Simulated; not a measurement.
## λ, α²F and ρ(T) of BaCo2As2 (I4/mmm)

The structure is tetragonal, space group I4/mmm (No. 139). The conventional cell has a = 3.822 Å, b = 3.822 Å, c = 12.770 Å, α = 90.00°, β = 90.00°, γ = 90.00°. Nearest to Ba lie 8 As at 3.31 Å. Nearest to Co lie 4 As at 2.30 Å. As has 4 Co at 2.30 Å and 4 Ba at 3.31 Å nearest. Farther neighbours are not listed.

```xyz
5
Lattice="-1.9110 1.9110 6.3848 1.9110 -1.9110 6.3848 1.9110 1.9110 -6.3848" Properties=species:S:1:pos:R:3 pbc="T T T"
Ba    0.0000    0.0000    0.0000
Co    0.0000    1.9110    3.1924
Co    1.9110    0.0000    3.1924
As    0.0000    0.0000    8.3026
As    0.0000    0.0000    4.4669
```

```
method                                          : DFT PBEsol, scalar-relativistic, plane waves, PAW; PAW set soft_1
program                                         : unnamed code
settings of one run                             : cutoff 420 eV, 6×6×6 k-mesh, Methfessel-Paxton occupations, smearing width 0.2 eV, 12×12×12 scattering mesh, electron occupations off, 2×2×2 q-mesh, PAW set soft 1
cost                                            : 5 runs, 57 min in all on 8 threads of Arm Neoverse V2, shared host (the runs of this entry)
notes                                           : The program’s warnings: phonon interpolation lacks quadrupole term. The resistivity is not converged: the component that moves most changes by 21 % between the two finest meshes at 300 K. At 800 K the mean free path from ρℓ/ρ falls to about 1.2 nm in the direction where it is shortest, a few atomic spacings, where real metals begin to saturate below the Boltzmann values. In the run quoted no mode is imaginary at the wavevectors of the 2×2×2 mesh; wavevectors off that mesh are interpolated. Only scattering by harmonic phonons counts; impurities, grain boundaries and thermal expansion are left out.
run                                             : PBEsol, q 2×2×2, k 6×6×6, scattering 12×12×12
coupling constant λ                             : 0.393
log mean phonon energy ħω_log                   : 14.6 meV
states at the Fermi level                       : 2.36 states/eV/spin/cell
resistivity at 300 K                            : 33.1, 33.1, 39.9 μΩ cm (xx, yy, zz)
Drude plasma energy                             : 3.95, 3.95, 3.73 eV (xx, yy, zz)
resistivity times mean free path                : 11.5, 11.5, 14.5 × 10⁻¹⁶ Ω m² (xx, yy, zz)
change between its two finest scattering meshes : λ 1 %, resistivity at 300 K 21 %
time of that run                                : 4.5 min
```

On the last rung that gave a resistivity at the base settings (q 2×2×2, k 6×6×6, scattering 12×12×12), BaCo2As2 (I4/mmm) has λ = 0.39 and a phonon-limited resistivity of 35.4 μΩ cm at 300 K. The Sommerfeld coefficient follows from γ = (π²/3) k_B² N(E_F)(1 + λ) with both spins counted, 15.5 with the factor and 11.1 without (mJ/(mol K²), run with q 2×2×2, k 6×6×6, scattering 12×12×12).

[Logs are printed without paths, hosts, clocks, repeated set-up lines and the standing remarks that a program may print on its own settings, such as how far it seeks lower states.]

[Hosts, paths, dates, database ids (printed as entryN), source tags and the programs' standing remarks are cut or masked in the printed files.]
